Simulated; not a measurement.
# Charge state −1 of V_S in MgS (F-43m)

Aim: the structure, spin and electronic states of V_S in MgS (F-43m) with charge −1. The model is a cell of 54 host atoms with 1 S taken out.

Program: an electronic-structure code. Level of theory: plane-wave PAW DFT, r2SCAN and PBEsol; relaxation and single points of a defect supercell at fixed charge in a uniform background. Results are calculated unless marked as measured.

### 1. Starting point

The cell holds 53 atoms: 27 Mg and 26 S. Its edges and angles: a = 12.014 Å, b = 12.014 Å, c = 12.014 Å, α = 60.0°, β = 60.0°, γ = 60.0°. It derives from MgS (space group F-43m). Nearest the centre at fractional (0.417, 0.417, 0.417): Mg28 at 2.45 Å, Mg32 at 2.45 Å, Mg44 at 2.45 Å, Mg27 at 2.45 Å, S24 at 4.00 Å, S16 at 4.00 Å, S10 at 4.00 Å, S12 at 4.00 Å. The cell carries charge −1.

The host's dielectric constants go in as inputs: 4.14 for the electrons alone, 6.73 with the ions, computed on the host (DFPT, PBEsol, on the r2SCAN cell), and a cell off the functional's own equilibrium shifts the ionic part.

The cell's shortest repeat is 12.0 Å.

Spin is on, and the cell's moment is fixed at 1 μB.

### 2. Relaxation, r2SCAN

Random displacements of about 0.05 Å break the site symmetry at the start, so that the relaxation can reach a distorted minimum if there is one. Forces are taken at one point at (¼, ¼, ¼). The cell holds 1 electron more than the neutral one, with a uniform background that keeps it neutral on the whole. The electron count is odd, so at least one spin is unpaired; this run locks the moment at 1 μB.

Contents of qm1_M1.relax/input.yaml:

```yaml
crystal:
  lattice:
    - [0.0, 8.49516063, 8.49516063]
    - [8.49516063, 0.0, 8.49516063]
    - [8.49516063, 8.49516063, 0.0]
  atoms:
    - { symbol: Mg, position: [0.0, 0.0, 0.0] }
    - { symbol: S, position: [0.08333333, 0.08333333, 0.08333333] }
    - { symbol: Mg, position: [0.0, 0.0, 0.33333333] }
    - { symbol: S, position: [0.08333333, 0.08333333, 0.41666667] }
    - { symbol: Mg, position: [0.0, 0.0, 0.66666667] }
    - { symbol: S, position: [0.08333333, 0.08333333, 0.75] }
    - { symbol: Mg, position: [0.0, 0.33333333, 0.0] }
    - { symbol: S, position: [0.08333333, 0.41666667, 0.08333333] }
    - { symbol: Mg, position: [0.0, 0.33333333, 0.33333333] }
    - { symbol: S, position: [0.08333333, 0.41666667, 0.41666667] }
    - { symbol: Mg, position: [0.0, 0.33333333, 0.66666667] }
    - { symbol: S, position: [0.08333333, 0.41666667, 0.75] }
    - { symbol: Mg, position: [0.0, 0.66666667, 0.0] }
    - { symbol: S, position: [0.08333333, 0.75, 0.08333333] }
    - { symbol: Mg, position: [0.0, 0.66666667, 0.33333333] }
    - { symbol: S, position: [0.08333333, 0.75, 0.41666667] }
    - { symbol: Mg, position: [0.0, 0.66666667, 0.66666667] }
    - { symbol: S, position: [0.08333333, 0.75, 0.75] }
    - { symbol: Mg, position: [0.33333333, 0.0, 0.0] }
    - { symbol: S, position: [0.41666667, 0.08333333, 0.08333333] }
    - { symbol: Mg, position: [0.33333333, 0.0, 0.33333333] }
    - { symbol: S, position: [0.41666667, 0.08333333, 0.41666667] }
    - { symbol: Mg, position: [0.33333333, 0.0, 0.66666667] }
    - { symbol: S, position: [0.41666667, 0.08333333, 0.75] }
    - { symbol: Mg, position: [0.33333333, 0.33333333, 0.0] }
    - { symbol: S, position: [0.41666667, 0.41666667, 0.08333333] }
    - { symbol: Mg, position: [0.33333333, 0.33333333, 0.33333333] }
    - { symbol: Mg, position: [0.33333333, 0.33333333, 0.66666667] }
    - { symbol: S, position: [0.41666667, 0.41666667, 0.75] }
    - { symbol: Mg, position: [0.33333333, 0.66666667, 0.0] }
    - { symbol: S, position: [0.41666667, 0.75, 0.08333333] }
    - { symbol: Mg, position: [0.33333333, 0.66666667, 0.33333333] }
    - { symbol: S, position: [0.41666667, 0.75, 0.41666667] }
    - { symbol: Mg, position: [0.33333333, 0.66666667, 0.66666667] }
    - { symbol: S, position: [0.41666667, 0.75, 0.75] }
    - { symbol: Mg, position: [0.66666667, 0.0, 0.0] }
    - { symbol: S, position: [0.75, 0.08333333, 0.08333333] }
    - { symbol: Mg, position: [0.66666667, 0.0, 0.33333333] }
    - { symbol: S, position: [0.75, 0.08333333, 0.41666667] }
    - { symbol: Mg, position: [0.66666667, 0.0, 0.66666667] }
    - { symbol: S, position: [0.75, 0.08333333, 0.75] }
    - { symbol: Mg, position: [0.66666667, 0.33333333, 0.0] }
    - { symbol: S, position: [0.75, 0.41666667, 0.08333333] }
    - { symbol: Mg, position: [0.66666667, 0.33333333, 0.33333333] }
    - { symbol: S, position: [0.75, 0.41666667, 0.41666667] }
    - { symbol: Mg, position: [0.66666667, 0.33333333, 0.66666667] }
    - { symbol: S, position: [0.75, 0.41666667, 0.75] }
    - { symbol: Mg, position: [0.66666667, 0.66666667, 0.0] }
    - { symbol: S, position: [0.75, 0.75, 0.08333333] }
    - { symbol: Mg, position: [0.66666667, 0.66666667, 0.33333333] }
    - { symbol: S, position: [0.75, 0.75, 0.41666667] }
    - { symbol: Mg, position: [0.66666667, 0.66666667, 0.66666667] }
    - { symbol: S, position: [0.75, 0.75, 0.75] }
  host:
    repeats: [3, 3, 3]
    atoms:
      - { symbol: Mg, position: [0.0, 0.0, 0.0] }
      - { symbol: S, position: [0.25, 0.25, 0.25] }
total_charge: -1
basis:
  ecutwfc: 500
  xc_grid: 2
hamiltonian:
  xc: r2scan
  pseudopotentials: { kind: paw, paw: { folder: soft_1 } }
kpoints:
  mp_grid: { grid: [1, 1, 1], shift: [0.25, 0.25, 0.25] }
magnetization:
  spin_polarized: true
  initial_magnetization: 1
  spin_locking: { lock_magnetization: hard }
scf:
  occupations: { method: fixed }
  max_iter: 80
output:
  forces: true
  charged_corrections:
    epsilon: 4.14
    static_epsilon: 6.73
    defect_position: [0.416667, 0.416667, 0.416667]
relax:
  f_tol: 0.02
  max_steps: 80
  random_displacement: { amplitude: 0.05, seed: 4059 }
checkpoint:
  write: "../qm1_M1.relax.run"
  compress: false
  write_wavefunctions: true
  write_every: 100000
```

The run is started by

```
$ dft run input.yaml --threads 4 --pin off --max-ram 15073MiB --backend cpu --events-out ev --progress --plain --runs-dir out
```

Numbers of over 12 decimals in the logs are rounded to 6 here.

Log:

```text
[... repeated set-up lines and file paths are left out, and long positions are rounded to six places ...]
Warning: This run holds its total moment fixed (magnetization.spin_locking.lock_magnetization: hard) and mixes its density by anderson or broyden (scf.mixing.algorithm, typed or taken by auto). [...]
Engine: dft, x86_64-unknown-linux-gnu
Pseudopotentials: kind: paw
Pseudopotential: Mg, paw, valence charge 10, recommended cutoff 500 eV (meta_gga), soft_1/Mg.paw
Pseudopotential: S, paw, valence charge 6, recommended cutoff 500 eV (meta_gga), soft_1/S.paw
Functional definition: r2SCAN
  parameter k0 = 0.174
  parameter k1 = 0.065
  parameter a1 = 4.9479
  exchange = r2scan_x(k0 = k0, k1 = k1, a1 = a1)
  correlation = r2scan_c
Crystal: 53 atoms, lattice volume = 1226.153 Å³
Basis set: ecut = 500 eV, 30923 PW (Γ), exchange–correlation on 180×180×180 points (8 copies of the dense FFT grid, shifted against one another)
Bands: 267, of which v1, the nominal top of the filled ones, is band 214 counted from 1 (213 counted from 0)
Symmetry: 1 space group operations
k-points: 1
Non-local potential: Mg, projectors of the file, l = 0: 3, l = 1: 2, l = 2: 1
Non-local potential: S, projectors of the file, l = 0: 2, l = 1: 2, l = 2: 1
PAW form: soft (Blöchl's): semilocal exchange-correlation on the pseudo side does not see the compensation charge
PAW frozen core: Mg, regenerated for the run's functional (the file was generated under x = pbe(κ = 0.804, μ = 0.219515), c = pbe(β = 0.066725))
PAW frozen core: S, regenerated for the run's functional (the file was generated under x = pbe(κ = 0.804, μ = 0.219515), c = pbe(β = 0.066725))
PAW one-centre angular grid: Mg, 302 points (default); XC on 224 Gauss nodes
PAW one-centre angular grid: S, 302 points (default); XC on 160 Gauss nodes
Initial density: superposition of atomic densities (chi_scale 0.1, normalization cell, long waves kept (reshape's long-wave potential 0.17 eV rms))
Starting moments: Σ|m| = 1 μB on 53 of 53 sites
Initial wavefunctions: pseudopotential atomic-orbital guess
Functional: x = r2scan, c = r2scan; τ floored in thin density (d = 2e-4 eV/Å³)
SCF iter   1: F=—  HF=-75636.734087 eV  |F-HF|=—  |Δ(HF+E_count)|=         —  Δρ=1.93e-2 (↑1.73e-2 ↓1.93e-2)  dr2=1.54e1  dr2_τ=9.79e-2  dr2_m=2.23e-2  M=1.000 μB ∫|m|=1.001 μB  β_m=1.20  ethr=3.10e-3  ⟨swp⟩=5.0  Hψ=1558  notcnv=0  defer=94
preconditioner: auto → Resta (q_TF=auto, 2.288 Å⁻¹)  ε∞=3.7  [insulator: Δε(μ)=0.272 eV  Ē_g=8.145 eV  n_scr=258 (ndim 8)  ℏωp=13.4 eV  f_vac=0.000  ε∞_Penn≈3.7]
spin=Collinear: Resta preconditioning applied to the charge; magnetization (m = ρ↑ − ρ↓) channel mixes plain (no charge-response kernel on spin).
SCF iter   2: F=—  HF=-75637.641297 eV  |F-HF|=—  |Δ(HF+E_count)|=   9.07e-1  Δρ=1.32e-2 (↑1.32e-2 ↓1.29e-2)  dr2=8.51e0  dr2_τ=2.76e-2  dr2_m=2.11e-3  M=1.000 μB ∫|m|=1.047 μB  β_m=1.20  ethr=3.10e-3  ⟨swp⟩=2.0  Hψ=588  notcnv=0  defer=94  κ⁻¹=1.0e0(r=1)
SCF iter   3: F=—  HF=-75639.166240 eV  |F-HF|=—  |Δ(HF+E_count)|=    1.52e0  Δρ=3.85e-3 (↑3.85e-3 ↓3.78e-3)  dr2=7.80e-1  dr2_τ=4.30e-3  dr2_m=9.05e-3  M=1.000 μB ∫|m|=1.195 μB  β_m=1.20  ethr=1.99e-3  ⟨swp⟩=4.0  Hψ=1318  notcnv=0  defer=100  κ⁻¹=3.5e-2(r=2)
SCF iter   4: F=—  HF=-75639.446792 eV  |F-HF|=—  |Δ(HF+E_count)|=   2.81e-1  Δρ=2.64e-3 (↑2.22e-3 ↓2.64e-3)  dr2=2.42e-1  dr2_τ=1.25e-3  dr2_m=2.73e-3  M=1.000 μB ∫|m|=1.160 μB  β_m=1.20  ethr=1.83e-4  ⟨swp⟩=3.0  Hψ=571  notcnv=0  defer=103  κ⁻¹=1.6e-2(r=3)
SCF iter   5: F=—  HF=-75639.499092 eV  |F-HF|=—  |Δ(HF+E_count)|=   5.23e-2  Δρ=1.40e-3 (↑1.40e-3 ↓1.13e-3)  dr2=1.39e-1  dr2_τ=3.05e-4  dr2_m=1.48e-3  M=1.000 μB ∫|m|=1.094 μB  β_m=1.20  ethr=5.68e-5  ⟨swp⟩=4.0  Hψ=667  notcnv=0  defer=103  κ⁻¹=3.1e-3(r=4)
SCF iter   6: F=—  HF=-75639.512608 eV  |F-HF|=—  |Δ(HF+E_count)|=   1.35e-2  Δρ=8.86e-4 (↑8.77e-4 ↓8.86e-4)  dr2=7.46e-2  dr2_τ=1.66e-4  dr2_m=1.25e-4  M=1.000 μB ∫|m|=1.064 μB  β_m=1.20  ethr=3.26e-5  ⟨swp⟩=4.0  Hψ=607  notcnv=0  defer=103  κ⁻¹=1.7e-3(r=5)
SCF iter   7: F=—  HF=-75639.518183 eV  |F-HF|=—  |Δ(HF+E_count)|=   5.57e-3  Δρ=4.68e-4 (↑4.68e-4 ↓4.35e-4)  dr2=1.14e-2  dr2_τ=4.04e-5  dr2_m=2.87e-4  M=1.000 μB ∫|m|=1.051 μB  β_m=1.20  ethr=1.75e-5  ⟨swp⟩=4.0  Hψ=816  notcnv=0  defer=103  κ⁻¹=2.0e-4(r=6)
SCF iter   8: F=—  HF=-75639.522892 eV  |F-HF|=—  |Δ(HF+E_count)|=   4.71e-3  Δρ=2.18e-4 (↑2.18e-4 ↓2.11e-4)  dr2=4.80e-3  dr2_τ=1.28e-5  dr2_m=7.12e-5  M=1.000 μB ∫|m|=1.049 μB  β_m=1.20  ethr=2.66e-6  ⟨swp⟩=3.5  Hψ=901  notcnv=0  defer=102  κ⁻¹=8.6e-5(r=7)
SCF iter   9: F=—  HF=-75639.524089 eV  |F-HF|=—  |Δ(HF+E_count)|=   1.20e-3  Δρ=1.64e-4 (↑1.64e-4 ↓1.53e-4)  dr2=1.10e-3  dr2_τ=8.38e-6  dr2_m=1.42e-5  M=1.000 μB ∫|m|=1.058 μB  β_m=1.20  ethr=1.13e-6  ⟨swp⟩=3.5  Hψ=919  notcnv=0  defer=103  κ⁻¹=3.1e-5(r=8)
SCF iter  10: F=—  HF=-75639.524815 eV  |F-HF|=—  |Δ(HF+E_count)|=   7.26e-4  Δρ=7.46e-5 (↑7.46e-5 ↓6.68e-5)  dr2=2.33e-4  dr2_τ=1.59e-6  dr2_m=3.34e-6  M=1.000 μB ∫|m|=1.058 μB  β_m=1.20  ethr=2.57e-7  ⟨swp⟩=3.0  Hψ=687  notcnv=0  defer=103  κ⁻¹=1.6e-5(r=8)
SCF iter  11: F=—  HF=-75639.524990 eV  |F-HF|=—  |Δ(HF+E_count)|=   1.75e-4  Δρ=2.78e-5 (↑2.46e-5 ↓2.78e-5)  dr2=3.20e-5  dr2_τ=1.69e-7  dr2_m=8.15e-7  M=1.000 μB ∫|m|=1.056 μB  β_m=1.20  ethr=5.46e-8  ⟨swp⟩=3.0  Hψ=877  notcnv=0  defer=103  κ⁻¹=4.3e-5(r=8)
SCF iter  12: F=—  HF=-75639.525001 eV  |F-HF|=—  |Δ(HF+E_count)|=   1.16e-5  Δρ=1.71e-5 (↑1.71e-5 ↓1.68e-5)  dr2=9.29e-6  dr2_τ=8.75e-8  dr2_m=1.88e-7  M=1.000 μB ∫|m|=1.056 μB  β_m=1.20  ethr=2.34e-9  ⟨swp⟩=5.0  Hψ=1555  notcnv=0  κ⁻¹=4.5e-5(r=8)
SCF iter  13: F=—  HF=-75639.525008 eV  |F-HF|=—  |Δ(HF+E_count)|=   6.86e-6  Δρ=1.03e-5 (↑1.03e-5 ↓8.06e-6)  dr2=4.66e-6  dr2_τ=3.15e-8  dr2_m=1.24e-7  M=1.000 μB ∫|m|=1.055 μB  β_m=1.20  ethr=2.18e-9  ⟨swp⟩=5.0  Hψ=1366  notcnv=0  κ⁻¹=1.4e-5(r=8)
SCF iter  14: F=-75639.525010 eV  HF=-75639.525011 eV  |F-HF|=2.51e-7  |Δ(HF+E_count)|=   2.60e-6  Δρ=4.17e-6 (↑4.17e-6 ↓3.79e-6)  dr2=8.60e-7  dr2_τ=4.50e-9  dr2_m=2.00e-8  M=1.000 μB ∫|m|=1.055 μB  ethr=1.09e-9  ⟨swp⟩=4.0  Hψ=1219  notcnv=0
SCF 1 converged in 14 iterations: F = -75639.525010 eV  dr2 = 8.60e-7
  greatest PAW one-centre occupation: 1.000 electrons in one spin orbital (limit 2), on the Mg atom at site 24 (counted from 0), in its partial waves of l = 0
relax step   1: F+E_penalty+E_count = -75639.52501046 eV  Δ(F+E_penalty+E_count) = +0.000e0 eV  max|allowed force component| = 7.820e-1 eV/Å  Δτ_max = 0.0000 Å  (14 SCF iters, dr2 threshold 1.00e-5 eV, accepted)
[... the SCF cycles and remarks between the steps are left out from here to the last step ...]
[...]
SCF iter   4: F=—  HF=-75640.650042 eV  |F-HF|=—  |Δ(HF+E_count)|=   1.45e-4  Δρ=2.01e-5 (↑1.50e-5 ↓2.01e-5)  dr2=1.85e-5  dr2_τ=7.32e-8  dr2_m=3.32e-7  M=1.000 μB ∫|m|=1.266 μB  β_m=1.20  ethr=4.44e-8  ⟨swp⟩=2.0  Hψ=865  notcnv=0  defer=94  κ⁻¹=4.3e-3(r=3)
SCF iter   5: F=—  HF=-75640.650597 eV  |F-HF|=—  |Δ(HF+E_count)|=   5.56e-4  Δρ=1.10e-5 (↑1.10e-5 ↓9.05e-6)  dr2=6.40e-6  dr2_τ=1.96e-8  dr2_m=1.03e-7  M=1.000 μB ∫|m|=1.265 μB  β_m=1.20  ethr=4.34e-9  ⟨swp⟩=3.0  Hψ=837  notcnv=0  defer=94  κ⁻¹=1.7e-3(r=4)
SCF iter   6: F=—  HF=-75640.650599 eV  |F-HF|=—  |Δ(HF+E_count)|=   1.35e-6  Δρ=4.86e-6 (↑4.19e-6 ↓4.86e-6)  dr2=1.30e-6  dr2_τ=3.91e-9  dr2_m=3.67e-8  M=1.000 μB ∫|m|=1.265 μB  β_m=1.20  ethr=1.50e-9  ⟨swp⟩=3.0  Hψ=814  notcnv=0  defer=94  κ⁻¹=6.4e-4(r=5)
SCF iter   7: F=—  HF=-75640.650599 eV  |F-HF|=—  |Δ(HF+E_count)|=   8.88e-7  Δρ=2.05e-6 (↑2.05e-6 ↓1.89e-6)  dr2=2.48e-7  dr2_τ=7.07e-10  dr2_m=7.90e-9  M=1.000 μB ∫|m|=1.265 μB  β_m=1.20  ethr=3.05e-10  ⟨swp⟩=2.5  Hψ=794  notcnv=0  defer=94  κ⁻¹=8.3e-5(r=6)
SCF iter   8: F=—  HF=-75640.650600 eV  |F-HF|=—  |Δ(HF+E_count)|=   1.72e-7  Δρ=1.45e-6 (↑1.45e-6 ↓1.29e-6)  dr2=1.28e-7  dr2_τ=5.48e-10  dr2_m=1.19e-9  M=1.000 μB ∫|m|=1.265 μB  β_m=1.20  ethr=2.34e-11  ⟨swp⟩=5.0  Hψ=1542  notcnv=0  κ⁻¹=1.7e-5(r=7)
SCF iter   9: F=—  HF=-75640.650600 eV  |F-HF|=—  |Δ(HF+E_count)|=   7.32e-8  Δρ=5.60e-7 (↑4.69e-7 ↓5.60e-7)  dr2=1.17e-8  dr2_τ=5.25e-11  dr2_m=5.54e-10  M=1.000 μB ∫|m|=1.265 μB  β_m=1.20  ethr=2.34e-11  ⟨swp⟩=4.5  Hψ=1539  notcnv=0  κ⁻¹=3.4e-6(r=8)
SCF iter  10: F=-75640.650600 eV  HF=-75640.650600 eV  |F-HF|=3.06e-10  |Δ(HF+E_count)|=   8.89e-9  Δρ=3.37e-7 (↑3.37e-7 ↓3.20e-7)  dr2=4.37e-9  dr2_τ=1.43e-11  dr2_m=7.39e-11  M=1.000 μB ∫|m|=1.265 μB  ethr=2.73e-12  ⟨swp⟩=4.0  Hψ=1347  notcnv=0
SCF 10 converged in 10 iterations: F = -75640.650600 eV  dr2 = 4.37e-9
relax step  10: F+E_penalty+E_count = -75640.65059972 eV  Δ(F+E_penalty+E_count) = -1.026e-3 eV  max|allowed force component| = 7.366e-3 eV/Å  Δτ_max = 0.0172 Å  (10 SCF iters, accepted)
NSCF: frozen V_eff on 1 k-points
the band table was solved once a step of the walk had ended and its energy, with any forces and stress, was formed, with the checks that follow a solve (2546 applications of the Hamiltonian). They found nothing against the state; [...]
iter 1 solved again at ethr=1.02e-12 eV; its pass at ethr=3.10e-3 eV (dr2=4.37e-9 eV) is discarded
SCF iter   1: F=—  HF=-75640.650600 eV  |F-HF|=—  |Δ(HF+E_count)|=         —  Δρ=3.36e-7 (↑3.36e-7 ↓3.20e-7)  dr2=4.34e-9  dr2_τ=1.44e-11  dr2_m=7.40e-11  M=1.000 μB ∫|m|=1.265 μB  β_m=1.20  ethr=1.02e-12  ⟨swp⟩=2.0  Hψ=1681  notcnv=0
SCF iter   2: F=-75640.650600 eV  HF=-75640.650600 eV  |F-HF|=1.21e-9  |Δ(HF+E_count)|=  8.73e-11  Δρ=2.41e-7 (↑2.41e-7 ↓2.39e-7)  dr2=2.60e-9  dr2_τ=7.71e-12  dr2_m=8.75e-12  M=1.000 μB ∫|m|=1.265 μB  ethr=1.02e-12  ⟨swp⟩=3.0  Hψ=964  notcnv=0
SCF 11 converged in 2 iterations: F = -75640.650600 eV  dr2 = 2.60e-9
NSCF: frozen V_eff on 1 k-points
the band table was solved once a step of the walk had ended and its energy, with any forces and stress, was formed, with the checks that follow a solve (1774 applications of the Hamiltonian). They found nothing against the state; [...]
SCF converged after 2 iterations
Stability not checked: this state was not tested for a lower state beside it, because the mixer in use, unlike msr1, does not test its closes by its own steps (another_mixer; see scf.mixing.algorithm and scf.lower_state_search)
Magnetization: 1.0000 μB (214.0000 up, 213.0000 down)
Absolute magnetization: 1.2597 μB (∫|ρ↑−ρ↓|, with the PAW one-centre terms)
Spin contamination: 0.0310 ħ² per cell (⟨S²⟩ above its minimum at these occupations)
Per-site moments (μB) at R_I (Å): [(0.00055226, 1.010445), (9.019635574072777e-6, 1.011595), (0.00162339, 1.010797), [... 50 left out ...]
Free energy (F): -75640.650600 eV
Harris-Foulkes:  -75640.650600 eV  (|F-HF|=1.21e-9)
Internal energy: -75640.650600 eV  (E = F + TS)
E sigma→0 (E₀):  -75640.650600 eV
Fermi energy:    6.184652 (↑ 6.184652, ↓ 4.198386) eV
--- Per-component energies (eV) ---
  E_band       = -10520.660502
  E_kinetic    = 4667.702714
  E_local      = -53543.570616  (includes V_loc(G=0)·N_el)
  E_nonlocal   = 6158.833146
  E_hartree    = 18608.095403
  E_xc         = -2890.152084
  E_vxc        = -3330.237331  (∫ρ·V_xc dr)
  E_paw        = -24277.920219  (= ΣΔE_a)
  E_vpaw       = -1863.550706  (= ΣTr[D̂ρ^β])
  E_aug_tail   = -0.000556  (compensation charges beyond the density's cutoff)
  E_vtau       = 173.972037  (kinetic-family band-sum trace: ∫τ·v_τ [+ j·A + Jᵃ·Aᵃ] dr)
  E_ewald      = -24360.076836
  E_core_change = -3.561552  (= ΣΔE_core)
  E_smearing   = -0.000000  (= −TS)
  E_closure    = -0.000000  (closes the sum)
  E_deformation_potential = -10.256084  (in the stress; not in F)
  Σ components = -75640.650600   (vs F -75640.650600, Δ=0.00e0)
--- Forces (eV/Å), atoms counted from 1 ---
  atom   1  Mg    -0.00031443     0.00120836     0.00047900
  atom   2  S      0.00060947     0.00032139     0.00011969
  [... 7 atoms left out ...]
  atom  10  S      0.00487924    -0.00114396    -0.00142415
  [... 1 atom left out ...]
  atom  12  S     -0.00211597     0.00184238    -0.00234705
  [... 3 atoms left out ...]
  atom  16  S      0.00172368    -0.00127486    -0.00009225
  [... 7 atoms left out ...]
  atom  24  S     -0.00008471    -0.00103934     0.00070874
  [... 2 atoms left out ...]
  atom  27  Mg    -0.00186177     0.00140402     0.00500715
  atom  28  Mg     0.00504168     0.00383179     0.00465999
  atom  29  S     -0.00130526    -0.00198996     0.00110239
  [... 1 atom left out ...]
  atom  31  S     -0.00051233     0.00233990     0.00042171
  atom  32  Mg     0.00316335    -0.00005000    -0.00300776
  [... 11 atoms left out ...]
  atom  44  Mg    -0.00727326     0.00548021     0.00055124
  [... 9 atoms left out ...]
  max |Σ_I F_I| component: 4.37e-3 eV/Å
--- Charged-cell corrections in eV (Makov–Payne, q = -1.000 e, ε = 6.730) ---
  F (periodic)     = -75640.650600  (uncorrected; the corrections below are reported, never added to it)
  E_corr1          = +0.288690  (monopole, q²α_M/2εL)
  F Makov-Payne    = -75640.361910  (F + E_corr1; no measured alignment; for a localised charge, not one spread in a band: unchecked)
  no potential alignment in this run, which stands beside a crystal: run the host's input off dft write-host-input, and read the two finished runs by dft place-levels (neither reads a slab, a wire or a sheet, whose cell leaves a vacuum)
--- Band table (eV) ---
  k-point 0 ↑: bands = ["-74.0208", "-74.0189", "-73.9607", "-73.9568", [... 259 left out ...] "10.8932", "10.9135", "10.9541", "10.9727"]
  k-point 0 ↓: bands = ["-74.0209", "-74.0194", "-73.9607", "-73.9567", [... 259 left out ...] "10.9224", "10.9401", "10.9709", "11.0193"]
--- Relaxed structure (10 steps of the walk, 8 accepted, 0 SCFs on fresh bases) ---
  F+E_penalty+E_count = -75640.65059972 eV   max|allowed force component| = 7.366e-3 eV/Å
  atoms:
    - { symbol: Mg, position: [3.925821056475546e-5, -0.000156, -8.017575326213456e-6] }
    - { symbol: S, position: [0.084621, 0.082503, 0.082749] }
    [... 7 atoms left out ...]
    - { symbol: S, position: [0.097566, 0.411754, 0.411940] }
    [... 1 atom left out ...]
    - { symbol: S, position: [0.084222, 0.414882, 0.749459] }
    [... 3 atoms left out ...]
    - { symbol: S, position: [0.084388, 0.749265, 0.414935] }
    [... 7 atoms left out ...]
    - { symbol: S, position: [0.414016, 0.096317, 0.744171] }
    [... 2 atoms left out ...]
    - { symbol: Mg, position: [0.362269, 0.332101, 0.332418] }
    - { symbol: Mg, position: [0.337537, 0.361866, 0.635124] }
    - { symbol: S, position: [0.419316, 0.415736, 0.751559] }
    [... 1 atom left out ...]
    - { symbol: S, position: [0.414074, 0.744041, 0.096451] }
    - { symbol: Mg, position: [0.337748, 0.635159, 0.361969] }
    [... 11 atoms left out ...]
    - { symbol: Mg, position: [0.631844, 0.335864, 0.335741] }
    [... 9 atoms left out ...]
```

Run time: 12 min. Hardware: 4 threads of Intel Xeon Platinum 8259CL at 2.50GHz (Skylake/Cascade Lake), shared host; peak memory 4.9 GiB; 45 min of CPU time.

[end of part 1 of 2]

[Logs are printed without paths, hosts, clocks, repeated set-up lines and the standing remarks that a program may print on its own settings, such as how far it seeks lower states.]

[Hosts, paths, dates, database ids (printed as entryN), source tags and the programs' standing remarks are cut or masked in the printed files.]

[A defect's name tells the site on which it was built; relaxed atoms can leave that site.]

[For some hosts the program warned that the k-mesh of the response run may be too coarse for force constants and the static dielectric constant; such warnings are not shown here.]
